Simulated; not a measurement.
## NaFeAs: which magnetic order is lowest

Wanted: the moments of NaFeAs and the energy of each order that was tried.

Calculated with an electronic-structure code; PBE; plane-wave spin-polarised DFT, collinear, default PAW files, self-consistent single point.

This is a report of a sequence of runs, with most program output left out.

In doubt: couplings from runs with rigid moments are approximate, which bears on exchange couplings and what follows from them.

**1. Starting point**

Symmetry: P4/nmm, No. 129, tetragonal system. The conventional cell has a = 3.877 Å, b = 3.877 Å, c = 7.322 Å, α = 90.00°, β = 90.00°, γ = 90.00°. Na has 5 As at 2.94 to 3.14 Å and 4 Fe at 3.26 Å nearest. Fe has 4 As at 2.49 Å and 4 Fe at 2.74 Å and 4 Na at 3.26 Å nearest. As has 4 Fe at 2.49 Å and 5 Na at 2.94 to 3.14 Å nearest. Farther neighbours are not listed.

**2. Start 1: ferro ++**

The first start has every moment pointing the same way.

The input, input.yaml:

```yaml
crystal:
  lattice:
    - [3.87676772, 0.0, 0.0]
    - [0.0, 3.87676772, 0.0]
    - [0.0, 0.0, 7.32216623]
  atoms:
    - { symbol: Na, position: [0.0, 0.5, 0.3571843] }
    - { symbol: Na, position: [0.5, 0.0, 0.6428157] }
    - { symbol: Fe, position: [0.0, 0.0, 0.0], spin: 2.8 }
    - { symbol: Fe, position: [0.5, 0.5, 0.0], spin: 2.8 }
    - { symbol: As, position: [0.5, 0.0, 0.21371917] }
    - { symbol: As, position: [0.0, 0.5, 0.78628083] }
magnetization:
  spin_polarized: true
kpoints:
  mp_grid: { grid: [12, 12, 6] }
hamiltonian:
  xc: pbe
scf:
  occupations: { method: fermi_dirac, width: 0.15 }
  lower_state_search: "off"
checkpoint:
  write: ground.run
  compress: false
  write_wavefunctions: false
  write_every: 100000
```

On the command line:

```console
dft run input.yaml --threads 4 --pin off --max-ram 8192MiB --backend cpu --events-out ev --progress --plain --runs-dir out
```

Wall time 31 s (4 threads of Arm Neoverse V2, shared host); peak memory 1 GiB; 2 min of CPU time.

Site moment by atom:

```
atom  site moment (μB)
 Na1              0.01
 Na2              0.01
 Fe3              2.20
 Fe4              2.20
 As5             -0.06
 As6             -0.06
```

The run ends ferromagnetic, with moments up to 2.20 μB.

**3. Run 2 (antiferro +−)**

Now an order with opposed moments, at the same cutoff and smearing.

Changes to input.yaml since step 2:

```diff
@@ -9,3 +9,3 @@
     - { symbol: Fe, position: [0.0, 0.0, 0.0], spin: 2.8 }
-    - { symbol: Fe, position: [0.5, 0.5, 0.0], spin: 2.8 }
+    - { symbol: Fe, position: [0.5, 0.5, 0.0], spin: -2.8 }
     - { symbol: As, position: [0.5, 0.0, 0.21371917] }
```

The job ended after 54 s (4 threads; peak memory 1 GiB).

Site moment by atom:

```
atom  site moment (μB)
 Na1              0.00
 Na2              0.00
 Fe3              2.24
 Fe4             -2.24
 As5              0.00
 As6              0.00
```

The run ends antiferromagnetic, with moments up to 2.24 μB, 13.2 meV an atom below the first run in free energy.

**4. Start 3: antiferro q=(1/2,1/2,0) +−+−**

Wavevectors q are in fractions of the reciprocal vectors of the first cell as typed.

The cell is doubled to 12 atoms to hold this order.

input.yaml, the sections that differ from step 3:

```yaml
crystal:
  lattice:
    - [7.75353544, 0.0, 0.0]
    - [3.87676772, 3.87676772, 0.0]
    - [0.0, 0.0, 7.32216623]
  atoms:
    - { symbol: Na, position: [0.75, 0.5, 0.3571843] }
    - { symbol: Na, position: [0.25, 0.5, 0.3571843] }
    - { symbol: Na, position: [0.25, 0.0, 0.6428157] }
    - { symbol: Na, position: [0.75, 0.0, 0.6428157] }
    - { symbol: Fe, position: [0.0, 0.0, 0.0], spin: 2.8 }
    - { symbol: Fe, position: [0.5, 0.0, 0.0], spin: -2.8 }
    - { symbol: Fe, position: [0.0, 0.5, 0.0], spin: 2.8 }
    - { symbol: Fe, position: [0.5, 0.5, 0.0], spin: -2.8 }
    - { symbol: As, position: [0.25, 0.0, 0.21371917] }
    - { symbol: As, position: [0.75, 0.0, 0.21371917] }
    - { symbol: As, position: [0.75, 0.5, 0.78628083] }
    - { symbol: As, position: [0.25, 0.5, 0.78628083] }
kpoints:
  mp_grid: { grid: [6, 12, 6] }
# magnetization, hamiltonian, scf, checkpoint: as in step 3
```

It took 41 s on 4 threads; peak memory 2.6 GiB.

Site moment by atom:

```
atom  site moment (μB)
 Na1              0.00
 Na2              0.00
 Na3              0.00
 Na4              0.00
 Fe5              2.35
 Fe6             -2.35
 Fe7              2.35
 Fe8             -2.35
 As9              0.00
As10              0.00
As11              0.00
As12              0.00
```

The run ends antiferromagnetic, with moments up to 2.35 μB, 23.9 meV an atom below the first run in free energy.

**5. Order 4, typed as antiferro q=(0,1/2,0) +−+−**

The density is converged from the given moments; the state reached depends on that start.

This order needs a doubled cell of 12 atoms.

This run holds the same structure in another cell (a 7.754 → 3.877 Å, b 5.483 → 7.754 Å, γ 45.0 → 90.0°).

input.yaml, the sections that differ from step 4:

```yaml
crystal:
  lattice:
    - [3.87676772, 0.0, 0.0]
    - [0.0, 7.75353544, 0.0]
    - [0.0, 0.0, 7.32216623]
  atoms:
    - { symbol: Na, position: [0.0, 0.25, 0.3571843] }
    - { symbol: Na, position: [0.0, 0.75, 0.3571843] }
    - { symbol: Na, position: [0.5, 0.0, 0.6428157] }
    - { symbol: Na, position: [0.5, 0.5, 0.6428157] }
    - { symbol: Fe, position: [0.0, 0.0, 0.0], spin: 2.8 }
    - { symbol: Fe, position: [0.0, 0.5, 0.0], spin: -2.8 }
    - { symbol: Fe, position: [0.5, 0.25, 0.0], spin: 2.8 }
    - { symbol: Fe, position: [0.5, 0.75, 0.0], spin: -2.8 }
    - { symbol: As, position: [0.5, 0.0, 0.21371917] }
    - { symbol: As, position: [0.5, 0.5, 0.21371917] }
    - { symbol: As, position: [0.0, 0.25, 0.78628083] }
    - { symbol: As, position: [0.0, 0.75, 0.78628083] }
kpoints:
  mp_grid: { grid: [12, 6, 6] }
# magnetization, hamiltonian, scf, checkpoint: as in step 4
```

Run time: 52 s. Hardware: 4 threads; peak memory 3.3 GiB.

The run ends antiferromagnetic, with moments up to 2.34 μB, 24.7 meV an atom below the first run in free energy.

**6. Energies of the orders**

Lowest of the starts tried; no proof of the ground state. Ranking, by row:

```
                 typed order        final state  order kept  energy over the lowest (meV an atom)  energy (meV a magnetic atom)  largest moment (μB)  net moment (μB a cell)  atoms
  antiferro q=(0,1/2,0) +-+-  antiferromagnetic         yes                                     0                             0                2.335                       0     12
antiferro q=(1/2,1/2,0) +-+-  antiferromagnetic         yes                                 0.808                         2.423                2.347                       0     12
                antiferro +-  antiferromagnetic         yes                                 11.58                         34.74                2.243                       0      6
                    ferro ++      ferromagnetic         yes                                 24.74                         74.23                2.203                   4.428      6
```

**7. Do the couplings give these energies?**

Couplings from a run on the lowest state (rigid moments), the nearest shells, then any above a tenth of the largest J:

```
 pair  distance (Å)  mean J (meV)  range within the shell (meV)
Fe–Fe          2.74         -6.85                            18
Fe–Fe          3.88         -4.21                           4.3
Fe–Fe          5.48         -3.22                             0
Fe–Fe          6.13          1.27                           1.4
Fe–Fe          7.32       -0.0707                             0
Fe–Fe          7.75         0.484                          0.52
Fe–Fe          7.82       -0.0783                          0.15
Fe–Fe          8.22        -0.480                          0.65
```

With E = −Σ J e·e over ordered pairs, summed pair by pair out to 10.97 Å, the orders cost (meV a magnetic atom):

```
                 typed order  self-consistent  from the couplings
  antiferro q=(0,1/2,0) +-+-              0.0                 0.0
antiferro q=(1/2,1/2,0) +-+-              2.4                40.0
                antiferro +-             34.7                52.6
                    ferro ++             74.2                93.0
```

**8. Outcome**

```yaml
lowest_state_found: antiferromagnetic (typed antiferro q=(0,1/2,0) +−+−)
largest_site_moment_in_that_state: 2.34 μB
net_moment_a_cell_in_that_state: 0 μB
next_state: antiferromagnetic, 2.42 meV a magnetic atom higher
```

In words: Of the runs that finished, the antiferromagnetic state from the start «antiferro q=(0,1/2,0) +−+−» lies lowest, with moments up to 2.34 μB, 2.4 meV a magnetic atom below the next, another antiferromagnetic state. A coupling run on the lowest state with moments reads a negative rotation (-4.4 meV a cell at q = (0.00, 0.00, -0.50) of its cell, a point of a coarse mesh), so another order, collinear or not, may lie lower; for orders in the ranking the self-consistent energies outweigh this reading. The couplings rank the orders as the self-consistent runs do; the largest miss is 37.5 meV, on an order at 2.42 meV. These are free energies at a smearing of 0.15 eV; extrapolated to zero width the step to the next state is 1.71 meV a magnetic atom.

What this leaves open: Only free energies at a smearing of 0.15 eV are compared; with states at the Fermi level the differences shift at zero width. Only 4 distinct end states were reached, which is no proof of the ground state: further patterns and wavevectors are not in the ranking. The cell is a computed entry of a database, at its computed volume; whether it is the phase that this substance takes at low temperature was not checked, so the results belong to this structure alone. The program's own search for lower states was off in the run that this rests on.

[Logs and program files are shortened in this print: banners, set-up blocks, solver, clock and traceback lines can be left out without a mark of their own.]

[Logs are printed without paths, hosts, clocks, repeated set-up lines and the standing remarks that a program may print on its own settings, such as how far it seeks lower states.]

[Hosts, paths, dates, database ids (printed as entryN), source tags and the programs' standing remarks are cut or masked in the printed files.]

[Where a cell is said to come from a database of computed structures, the database is the Materials Project.]
